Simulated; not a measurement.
# SnO (model structure): what the settings do to the optical spectrum

Settings are changed, step by step, from a base run on SnO (model structure). The cell was made here by substitution or stacking, whether or not such a phase is known.

Method: DFT, PBE, plane-wave PAW, default files, scalar-relativistic, independent-particle optical response without local fields.

Most raw output is cut from this account.

## 1. The structure

The cell holds 4 atoms: 2 Sn and 2 O. Its edges and angles: a = 3.711 Å, b = 3.413 Å, c = 28.809 Å, α = 90.0°, β = 90.0°, γ = 90.0°. All S replaced by O in a single layer of SnS. Vacuum lies along c. The height across the vacuum is the one that the program set for its solve, not the one typed.

## 2. Relaxation

The structure was built or cut out here, so it is relaxed before any spectrum is computed.

This step: DFT, PBE, plane-wave PAW, default files, scalar-relativistic, relaxation.

input.yaml reads:

```yaml
crystal:
  lattice:
    - [3.71054344, 0.0, 0.0]
    - [0.0, 3.41346025, 0.0]
    - [0.0, 0.0, 18.92544]
  atoms:
    - { symbol: Sn, position: [0.0, 0.0, 0.56617041] }
    - { symbol: Sn, position: [0.5, 0.5, 0.43382959] }
    - { symbol: O, position: [0.0991, 0.0, 0.4489282] }
    - { symbol: O, position: [0.5991, 0.5, 0.5510718] }
  periodic: [true, true, false]
kpoints:
  mp_grid: { grid: [7, 8, 1] }
scf:
  occupations: { method: fermi_dirac, width: 0.05 }
hamiltonian:
  xc: pbe
  pseudopotentials: { kind: paw }
output:
  forces: true
  stress: true
relax:
  f_tol: 0.02
  max_steps: 50
  cell: {}
```

Started as:

```
> dft run input.yaml --threads 4 --pin off --max-ram 8192MiB --backend cpu --events-out ev --progress --plain --runs-dir out
```

Wall time 2.2 min (4 threads of Arm Neoverse V1, shared host); peak memory 0.75 GiB.

With the open boundary the program solves in a cell lengthened to 28.8 Å along the normal; volumes below are of that cell.

Relaxation path (22 of 31):

| step | energy less that of the first step (eV) | largest force component (eV/Å) | volume (Å³) |
| --- | --- | --- | --- |
| 1 | 0.0000 | 1.2474 | 364.89 |
| 2 | -0.3049 | 0.9468 | 366.94 |
| 4 | -0.4516 | 0.2026 | 361.86 |
| 5 | -0.4846 | 0.0871 | 374.28 |
| 7 | -0.4979 | 0.0562 | 389.51 |
| 8 | -0.4980 | 0.0092 | 390.43 |
| 10 | -0.5277 | 0.0046 | 398.95 |
| 11 | -0.5245 | 0.0626 | 414.24 |
| 12 | -0.5243 | 0.0052 | 415.72 |
| 14 | -0.5491 | 0.0083 | 423.25 |
| 15 | -0.5449 | 0.0452 | 438.93 |
| 17 | -0.5433 | 0.0363 | 441.98 |
| 18 | -0.5429 | 0.0085 | 442.60 |
| 20 | -0.5670 | 0.0054 | 449.38 |
| 21 | -0.5633 | 0.0727 | 465.59 |
| 22 | -0.5634 | 0.0145 | 468.20 |
| 24 | -0.5602 | 0.0088 | 474.27 |
| 25 | -0.5591 | 0.0105 | 475.98 |
| 27 | -0.5575 | 0.0135 | 478.80 |
| 28* | -0.5891 | 0.0116 | 478.80 |
| 30 | -0.5906 | 0.0023 | 486.47 |
| 31* | -0.5943 | 0.0017 | 486.47 |

Relaxation steps marked * repeat the geometry before them on a plane-wave basis chosen anew for their cell, so energy and pressure can jump there. Other such steps can lie between the rows shown.

The run keeps the 4 symmetry operations that it works with, so distortions that break them were not tested.

| cell as run | before | after | change |
| --- | --- | --- | --- |
| a (Å) | 3.711 | 5.015 | +35.2 % |
| b (Å) | 3.413 | 3.367 | -1.4 % |

The atoms that moved most (Å, along periodic axes as changes of fractional coordinates times the final cell, across vacuum about the mean position):

| atom | dx | dy | dz | length |
| --- | --- | --- | --- | --- |
| O3 | 0.615 | 0.000 | 0.904 | 1.093 |
| O4 | 0.615 | 0.000 | -0.904 | 1.093 |
| Sn2 | -0.615 | 0.000 | 0.084 | 0.621 |
| Sn1 | -0.615 | 0.000 | -0.084 | 0.621 |

The relaxation ends with a largest force component of 0.0017 eV/Å.

## 3. Spectrum

With the density converged, the vertical transitions are summed over the zone.

This step: DFT, PBE, plane-wave PAW, default files, scalar-relativistic, independent-particle optical response without local fields.

input.yaml reads:

```yaml
crystal:
  lattice:
    - [5.0151850966, 0.0, 0.0]
    - [0.0, 3.3669835417, 0.0]
    - [0.0, 0.0, 17.34]
  atoms:
    - { symbol: Sn, position: [-0.1226759027, 0.0, 0.5673655203] }
    - { symbol: Sn, position: [0.3773240973, 0.5, 0.4326344797] }
    - { symbol: O, position: [0.2217759027, 0.0, 0.4963726039] }
    - { symbol: O, position: [0.7217759027, 0.5, 0.5036273961] }
kpoints:
  mp_grid: { grid: [6, 8, 1] }
scf:
  occupations: { method: fixed }
hamiltonian:
  xc: pbe
  pseudopotentials: { kind: paw }
output:
  optics:
    e_range: [0, 12]
    de: 0.05
    sigma: 0.05
    nscf_kmesh: { grid: [10, 14, 1] }
    bands: { spectra_wanted_up_to: 12 }
```

Run time: 74 s. Hardware: 4 threads; peak memory 1.4 GiB.

Numbers from this step:

- static polarisability along x: 1.802 Å
- onset (0.5 % absorbance, or the direct gap if higher): 2.986 eV
- strongest absorbance peak: 6.612 eV
- peak absorbance: 11.45 %
- least direct gap on the mesh: 2.819 eV
- bands summed: 60
- spectra valid up to: 16.25 eV
- program's estimate of the k-sum error in Im epsilon: 0.07 %
- electrons in the f-sum: 15.20

The absorbance of the free sheet has structure finer than the step of the table below, so its rows give means over 0.5 eV, whole bins alone (the curve runs from 0 to 12 eV). Peaks (eV: height): E ∥ x 4.35: 10.3, 4.90: 6.73, 6.60: 11.4, 8.75: 7.58, 10.70: 7.13; E ∥ y 3.55: 17.6, 5.70: 10.3, 6.60: 9.47, 8.20: 7.06, 9.35: 8.57, 10.35: 6.13.

Table of absorbance of the free sheet by photon energy; means over each step:

| photon energy (eV) | E ∥ x (%) | E ∥ y (%) |
| --- | --- | --- |
| 2.5 | 0 | 0 |
| 3.0 | 1.46 | 5.25 |
| 3.5 | 7.02 | 13.8 |
| 4.0 | 6.89 | 7.83 |
| 4.5 | 7.26 | 4.72 |
| 5.0 | 6.35 | 3.94 |
| 5.5 | 6.18 | 7.80 |
| 6.0 | 4.34 | 6.33 |
| 6.5 | 7.13 | 7.84 |
| 7.0 | 8.10 | 8.59 |
| 7.5 | 4.30 | 6.04 |
| 8.0 | 2.45 | 5.16 |
| 8.5 | 4.45 | 4.80 |
| 9.0 | 5.86 | 6.81 |
| 9.5 | 4.39 | 7.53 |
| 10.0 | 4.97 | 4.67 |
| 10.5 | 5.96 | 4.89 |
| 11.0 | 5.73 | 4.18 |
| 11.5 | 5.28 | 4.13 |

## 4. Functional r2SCAN

The geometry of step 3 again, with the functional and the cutoff changed.

One rung up from the GGA: a meta-GGA.

This step: DFT, r2SCAN, plane-wave PAW, default files, scalar-relativistic, independent-particle optical response without local fields.

input.yaml: that of step 3 with these lines changed.

```diff
@@ -15,3 +15,3 @@
 hamiltonian:
-  xc: pbe
+  xc: r2scan
   pseudopotentials: { kind: paw }
```

Total energies of two functionals don't compare. The cutoff isn't typed and follows the default for these files.

It took 2.7 min on 4 threads; peak memory 2 GiB.

Numbers from this step:

```
static polarisability along x                         : 1.597 Å
onset (0.5 % absorbance, or the direct gap if higher) : 3.316 eV
strongest absorbance peak                             : 7.240 eV
peak absorbance                                       : 10.81 %
least direct gap on the mesh                          : 3.141 eV
bands summed                                          : 58
spectra valid up to                                   : 16.50 eV
program's estimate of the k-sum error in Im epsilon   : 0.08 %
electrons in the f-sum                                : 15.50
```

The absorbance of the free sheet, E ∥ x has structure finer than the step of the table below, so its rows give means over 0.25 eV, whole bins alone (the curve runs from 0 to 12 eV). Peaks (eV: height): base run 4.350: 10.3, 4.900: 6.73, 6.600: 11.4, 8.750: 7.58, 10.700: 7.13; functional r2SCAN 3.750: 8.52, 4.700: 9.86, 5.400: 7.21, 6.000: 7.96, 7.250: 10.8, 9.150: 7.31, 11.200: 6.73.

The runs together, line E ∥ x. Table of absorbance of the free sheet, E ∥ x by photon energy; means over each step:

| photon energy (eV) | base run (%) | functional r2SCAN (%) |
| --- | --- | --- |
| 2.75 | 2.3e-5 | 0 |
| 3.00 | 1.20 | 0 |
| 3.25 | 5.22 | 0.347 |
| 3.50 | 7.21 | 2.94 |
| 3.75 | 6.59 | 7.23 |
| 4.00 | 6.66 | 7.05 |
| 4.25 | 8.74 | 6.85 |
| 4.50 | 6.61 | 7.42 |
| 4.75 | 6.18 | 7.94 |
| 5.00 | 6.33 | 5.32 |
| 5.25 | 6.43 | 6.56 |
| 5.50 | 6.03 | 6.60 |
| 5.75 | 5.55 | 6.06 |
| 6.00 | 4.36 | 7.40 |
| 6.25 | 3.85 | 5.44 |
| 6.50 | 7.25 | 4.22 |
| 6.75 | 9.46 | 4.01 |
| 7.00 | 8.54 | 5.71 |
| 7.25 | 6.06 | 9.56 |
| 7.50 | 4.43 | 8.93 |
| 7.75 | 2.40 | 6.07 |
| 8.00 | 2.45 | 4.57 |
| 8.25 | 2.82 | 3.01 |
| 8.50 | 3.80 | 2.00 |
| 8.75 | 7.17 | 2.37 |
| 9.00 | 5.93 | 4.05 |
| 9.25 | 4.49 | 6.78 |
| 9.50 | 4.42 | 6.46 |
| 9.75 | 4.32 | 5.17 |
| 10.00 | 5.08 | 4.70 |
| 10.25 | 5.58 | 3.97 |
| 10.50 | 5.61 | 4.16 |
| 10.75 | 6.56 | 4.75 |
| 11.00 | 5.60 | 5.28 |
| 11.25 | 5.43 | 6.29 |
| 11.50 | 5.29 | 6.13 |
| 11.75 | 5.22 | 5.65 |

The static polarisability goes from 1.80 to 1.60 Å, the least direct gap goes from 2.82 to 3.14 eV, the onset goes from 2.99 to 3.32 eV and the strongest peak goes from 6.61 to 7.24 eV, at 2.2 times the base run's time.

## 5. Functional PBEsol

The cell stays as it is, so only the potential changes with the functional.

This step: DFT, PBEsol, plane-wave PAW, default files, scalar-relativistic, independent-particle optical response without local fields.

input.yaml: that of step 4 with these lines changed.

```diff
@@ -15,3 +15,3 @@
 hamiltonian:
-  xc: r2scan
+  xc: pbesol
   pseudopotentials: { kind: paw }
```

It took 75 s on 4 threads; peak memory 1.4 GiB.

Read-outs, printed or worked out from the files:

| Item | Value |
| --- | --- |
| static polarisability along x | 1.829 Å |
| onset (0.5 % absorbance, or the direct gap if higher) | 2.957 eV |
| strongest absorbance peak | 6.621 eV |
| peak absorbance | 11.26 % |
| least direct gap on the mesh | 2.776 eV |
| bands summed | 60 |
| spectra valid up to | 16.32 eV |
| program's estimate of the k-sum error in Im epsilon | 0.06 % |
| electrons in the f-sum | 15.33 |

The absorbance of the free sheet, E ∥ x has structure finer than the step of the table below, so its rows give means over 0.25 eV, whole bins alone (the curve runs from 0 to 12 eV). Peaks (eV: height): base run 4.350: 10.3, 4.900: 6.73, 6.600: 11.4, 8.750: 7.58, 10.700: 7.13; functional PBEsol 4.300: 10.5, 6.600: 11.2, 8.700: 8.05, 10.700: 7.05.

The runs together, line E ∥ x. Table of absorbance of the free sheet, E ∥ x by photon energy; means over each step:

| photon energy (eV) | base run (%) | functional PBEsol (%) |
| --- | --- | --- |
| 2.75 | 2.3e-5 | 5.0e-4 |
| 3.00 | 1.20 | 1.64 |
| 3.25 | 5.22 | 6.03 |
| 3.50 | 7.21 | 6.81 |
| 3.75 | 6.59 | 6.37 |
| 4.00 | 6.66 | 6.56 |
| 4.25 | 8.74 | 8.89 |
| 4.50 | 6.61 | 6.60 |
| 4.75 | 6.18 | 6.37 |
| 5.00 | 6.33 | 6.05 |
| 5.25 | 6.43 | 6.37 |
| 5.50 | 6.03 | 6.13 |
| 5.75 | 5.55 | 5.63 |
| 6.00 | 4.36 | 4.46 |
| 6.25 | 3.85 | 3.74 |
| 6.50 | 7.25 | 7.38 |
| 6.75 | 9.46 | 9.56 |
| 7.00 | 8.54 | 8.62 |
| 7.25 | 6.06 | 6.24 |
| 7.50 | 4.43 | 4.47 |
| 7.75 | 2.40 | 2.46 |
| 8.00 | 2.45 | 2.28 |
| 8.25 | 2.82 | 2.86 |
| 8.50 | 3.80 | 3.77 |
| 8.75 | 7.17 | 7.23 |
| 9.00 | 5.93 | 6.06 |
| 9.25 | 4.49 | 4.65 |
| 9.50 | 4.42 | 4.44 |
| 9.75 | 4.32 | 4.51 |
| 10.00 | 5.08 | 4.89 |
| 10.25 | 5.58 | 5.63 |
| 10.50 | 5.61 | 5.81 |
| 10.75 | 6.56 | 6.69 |
| 11.00 | 5.60 | 5.82 |
| 11.25 | 5.43 | 5.73 |
| 11.50 | 5.29 | 5.51 |
| 11.75 | 5.22 | 5.27 |

The static polarisability goes from 1.80 to 1.83 Å, the least direct gap goes from 2.82 to 2.78 eV, the onset goes from 2.99 to 2.96 eV and the strongest peak hardly moves (6.612 to 6.621 eV), at about the same cost.

## 6. Runs side by side

Times are for 4 threads of Arm Neoverse V1, shared host. The runs compared:

| no. | run | static polarisability along x (Å) | least direct gap on the mesh (eV) | onset (0.5 % absorbance, or the direct gap if higher) (eV) | strongest absorbance peak (eV) | time | memory (GiB) |
| --- | --- | --- | --- | --- | --- | --- | --- |
| 1 | spectrum | 1.802 | 2.819 | 2.986 | 6.612 | 74 s | 1.4 |
| 2 | functional r2SCAN | 1.597 | 3.141 | 3.316 | 7.240 | 2.7 min | 2.0 |
| 3 | functional PBEsol | 1.829 | 2.776 | 2.957 | 6.621 | 75 s | 1.4 |

## 7. Outcome

```yaml
static_polarisability_along_x: 1.80 Å
onset_0p5_absorbance_or_the_direct_gap_if_higher: 2.99 eV
strongest_absorbance_peak: 6.61 eV
peak_absorbance: 11.4 %
```

**Reading.** The static polarisability moves most in “functional r2SCAN” (-11 %) and “functional PBEsol” (+2 %). In the base run the highest peak of the absorbance is 11.4 % of normally incident light, at 6.61 eV (E ∥ x, up to 12 eV). Across the runs of step 6 the static polarisability along x runs from 1.60 Å (functional r2SCAN) to 1.83 Å (functional PBEsol), while the wall time spans a factor of 2.2. Excitons and phonon-assisted transitions are missing, and so are local fields; PBE gaps are as a rule too small, which pulls the onset down and the polarisability up. In the base run ε includes the program's bounded estimate of what the bands above those summed add. Spin-orbit coupling is left out although heavy atoms are present. In the base run the cell is 17.3 Å high, and the in-plane polarisability is (ε − 1) times that height over 4π; a run in another cell uses its own height.

[Logs are printed without paths, hosts, clocks, repeated set-up lines and the standing remarks that a program may print on its own settings, such as how far it seeks lower states.]

[Hosts, paths, dates, database ids (printed as entryN), source tags and the programs' standing remarks are cut or masked in the printed files.]
